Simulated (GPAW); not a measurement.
# PbI2: what the settings do to the optical spectrum, part 2 of 2

Settings are changed, step by step, from a base run on PbI2.

GPAW 26.7.0; DFT, PBE, plane-wave PAW (GPAW data sets), scalar-relativistic, RPA, optical limit.

So far. Step 5 (Scissors of 1.2 eV): ε∞ goes from 5.71 to 4.84 and the main peak goes from 4.23 to 5.42 eV, at about the same cost.

**6. Scissors of 1.6 eV (continued)**

The runs together, line E ∥ x. Im ε, E ∥ x against photon energy; read off at these points:

| photon energy (eV) | base run | scissors of 1.6 eV |
| --- | --- | --- |
| 0.00 | 0 | 0 |
| 0.50 | 0.0432 | 0.0156 |
| 1.00 | 0.0961 | 0.0328 |
| 1.50 | 0.176 | 0.0535 |
| 2.00 | 0.330 | 0.0809 |
| 2.50 | 0.842 | 0.121 |
| 3.00 | 3.35 | 0.186 |
| 3.50 | 10.8 | 0.313 |
| 4.00 | 13.3 | 0.681 |
| 4.24 | 13.8 | 1.26 |
| 4.50 | 11.2 | 2.41 |
| 5.00 | 5.97 | 9.27 |
| 5.50 | 3.71 | 12.6 |
| 5.82 | 2.76 | 13.9 |
| 6.00 | 2.21 | 12.9 |
| 6.50 | 1.74 | 6.80 |
| 7.00 | 1.37 | 4.43 |
| 7.50 | 2.46 | 2.59 |
| 7.79 | 3.01 | 1.86 |
| 8.00 | 2.79 | 1.67 |
| 8.50 | 2.10 | 1.42 |
| 9.00 | 2.00 | 2.09 |
| 9.50 | 1.81 | 3.00 |
| 10.00 | 1.62 | 2.12 |
| 10.50 | 1.56 | 2.14 |
| 11.00 | 1.52 | 1.88 |
| 11.50 | 1.48 | 1.63 |
| 12.00 | 1.78 | 1.60 |
| 12.50 | 1.16 | 1.55 |
| 13.00 | 0.861 | 1.50 |
| 13.50 | 0.648 | 1.84 |

ε∞ goes from 5.71 to 4.63 and the main peak goes from 4.23 to 5.82 eV, at about the same cost.

**7. Scissors of 2 eV**

df.py

```python
from gpaw.response.df import DielectricFunction

df = DielectricFunction('full.gpw', frequencies={'type': 'nonlinear', 'domega0': 0.03, 'omega2': 8},
                        ecut=50,
                        eta=0.15,
                        nbands=103,
                        eshift=2.0,
                        txt='df.txt')
for direction in ['x', 'z']:
    df.get_dielectric_function(xc='RPA', direction=direction, filename=f'df_{direction}.csv')
```

On the command line:

```console
$ OMP_NUM_THREADS=1 python df.py
```

Numbers of over 12 decimals in the logs are rounded to 6 here.

The log of the run:

```text
Using integrator: PointIntegrator
NonLinearFrequencyDescriptor(from 0.000 to 59.990 eV, 488 points)
Nonperiodic BCs:  [False False False]
Using integrator: PointIntegrator
NonLinearFrequencyDescriptor(from 0.000 to 59.990 eV, 488 points)
Nonperiodic BCs:  [False False False]

Calculating chi0 body with:
    Ground state adapter containing:
    Number of spins: 1
    Number of kpoints: 405
    Number of irreducible kpoints: 50
    Number of completely occupied states: 14
    Number of partially occupied states: 14

    Linear response parametrization:
    q_c: [0.0, 0.0, 0.0]
[...]
Calculating chi0 optical extensions with:
    Ground state adapter containing:
    Number of spins: 1
    Number of kpoints: 405
    Number of irreducible kpoints: 50
    Number of completely occupied states: 14
    Number of partially occupied states: 14

    Linear response parametrization:
    Number of frequency points: 488
    Planewave cutoff: 50.0
    Number of bands: 103
    Number of planewaves: 99
    Broadening (eta): 0.15
Integrating chi0 head and wings.

Symmetries of q_c:
    Direct symmetries (Uq -> q): 12
    Indirect symmetries (TUq -> q): 0
In total 12 allowed symmetries.

50 groups of equivalent kpoints. 87.654321% reduction.

Integral kind: spectral function wings
```

Elapsed: 59 s, on 1 thread of Arm Neoverse V1, shared host; peak memory 0.49 GiB.

Numbers from this step:

| Property | Result |
| --- | --- |
| electronic dielectric constant ε∞, mean over x, y and z (by symmetry where fewer were run) | 4.437 |
| main peak of Im epsilon, first axis | 6.228 eV |

The runs together, line E ∥ x. Im ε, E ∥ x against photon energy; read off at these points:

| photon energy (eV) | base run | scissors of 2 eV |
| --- | --- | --- |
| 0.000 | 0 | 0 |
| 0.250 | 0.0210 | 0.00632 |
| 0.500 | 0.0432 | 0.0128 |
| 0.750 | 0.0676 | 0.0195 |
| 1.000 | 0.0961 | 0.0266 |
| 1.250 | 0.131 | 0.0344 |
| 1.500 | 0.176 | 0.0429 |
| 1.750 | 0.238 | 0.0525 |
| 2.000 | 0.330 | 0.0636 |
| 2.250 | 0.487 | 0.0765 |
| 2.500 | 0.842 | 0.0920 |
| 2.750 | 1.63 | 0.111 |
| 3.000 | 3.35 | 0.135 |
| 3.250 | 6.98 | 0.166 |
| 3.500 | 10.8 | 0.208 |
| 3.750 | 11.6 | 0.267 |
| 4.000 | 13.3 | 0.358 |
| 4.250 | 13.8 | 0.514 |
| 4.500 | 11.2 | 0.870 |
| 4.750 | 8.59 | 1.66 |
| 5.000 | 5.97 | 3.39 |
| 5.250 | 5.46 | 7.04 |
| 5.500 | 3.71 | 10.9 |
| 5.750 | 2.89 | 11.7 |
| 6.000 | 2.21 | 13.4 |
| 6.250 | 1.73 | 13.9 |
| 6.500 | 1.74 | 11.4 |
| 6.750 | 1.53 | 8.73 |
| 7.000 | 1.37 | 6.10 |
| 7.250 | 1.66 | 5.57 |
| 7.500 | 2.46 | 3.80 |
| 7.750 | 2.98 | 2.95 |
| 7.788 | 3.01 | 2.89 |
| 8.000 | 2.79 | 2.26 |
| 8.250 | 2.27 | 1.77 |
| 8.500 | 2.10 | 1.76 |
| 8.750 | 2.12 | 1.55 |
| 9.000 | 2.00 | 1.39 |
| 9.250 | 1.84 | 1.69 |
| 9.500 | 1.81 | 2.48 |
| 9.750 | 1.59 | 3.02 |
| 10.000 | 1.62 | 2.84 |
| 10.250 | 1.65 | 2.32 |
| 10.500 | 1.56 | 2.14 |
| 10.750 | 1.50 | 2.16 |
| 11.000 | 1.52 | 2.04 |
| 11.250 | 1.54 | 1.88 |
| 11.500 | 1.48 | 1.85 |
| 11.750 | 1.70 | 1.63 |
| 12.000 | 1.78 | 1.66 |
| 12.250 | 1.42 | 1.69 |
| 12.500 | 1.16 | 1.60 |
| 12.750 | 0.967 | 1.54 |
| 13.000 | 0.861 | 1.56 |
| 13.250 | 0.748 | 1.58 |
| 13.500 | 0.648 | 1.52 |
| 13.750 | 0.608 | 1.74 |

ε∞ goes from 5.71 to 4.44 and the main peak goes from 4.23 to 6.23 eV, at about the same cost.

**8. Runs side by side**

Times are for 1 thread of Arm Neoverse V1, shared host. The series side by side:

| no. | run | electronic dielectric constant ε∞, mean over x, y and z (by symmetry where fewer were run) | main peak of Im epsilon, first axis (eV) | time | memory (GiB) |
| --- | --- | --- | --- | --- | --- |
| 1 | dielectric function, RPA | 5.713 | 4.226 | 59 s | 0.49 |
| 2 | scissors of 0.4 eV | 5.376 | 4.628 | 58 s | 0.49 |
| 3 | scissors of 0.8 eV | 5.089 | 5.027 | 58 s | 0.49 |
| 4 | scissors of 1.2 eV | 4.842 | 5.425 | 59 s | 0.49 |
| 5 | scissors of 1.6 eV | 4.627 | 5.824 | 59 s | 0.49 |
| 6 | scissors of 2 eV | 4.437 | 6.228 | 59 s | 0.49 |

**9. What came out**

```json
{
  "electronic dielectric constant ε∞, mean over x, y and z (by symmetry where fewer were run) (RPA)": "5.71",
  "main peak of Im epsilon, first axis": "4.23 eV"
}
```

ε∞ moves most in “scissors of 2 eV” (-22 %), “scissors of 1.6 eV” (-19 %) and “scissors of 1.2 eV” (-15 %). Local fields change the static value along x from 7.27 to 6.26 (-14 %). Across the runs of step 8 the electronic dielectric constant ε∞, mean over x, y and z (by symmetry where fewer were run) runs from 4.44 (scissors of 2 eV) to 5.71 (dielectric function, RPA). Excitons and phonon-assisted transitions are missing; PBE gaps are as a rule too small, which pulls the onset down and ε∞ up, while the missing spin-orbit coupling works the other way with such heavy atoms. Spin-orbit coupling is left out although heavy atoms are present. The sum runs over mesh points, so small or evenly spaced maxima can still be ripples of the mesh.

[Machine, clock and banner lines and Python warnings are left out of the logs.]

[Logs are printed without paths, hosts, clocks, repeated set-up lines and the standing remarks that a program may print on its own settings, such as how far it seeks lower states.]

[Hosts, paths, dates, database ids (printed as entryN), source tags and the programs' standing remarks are cut or masked in the printed files.]
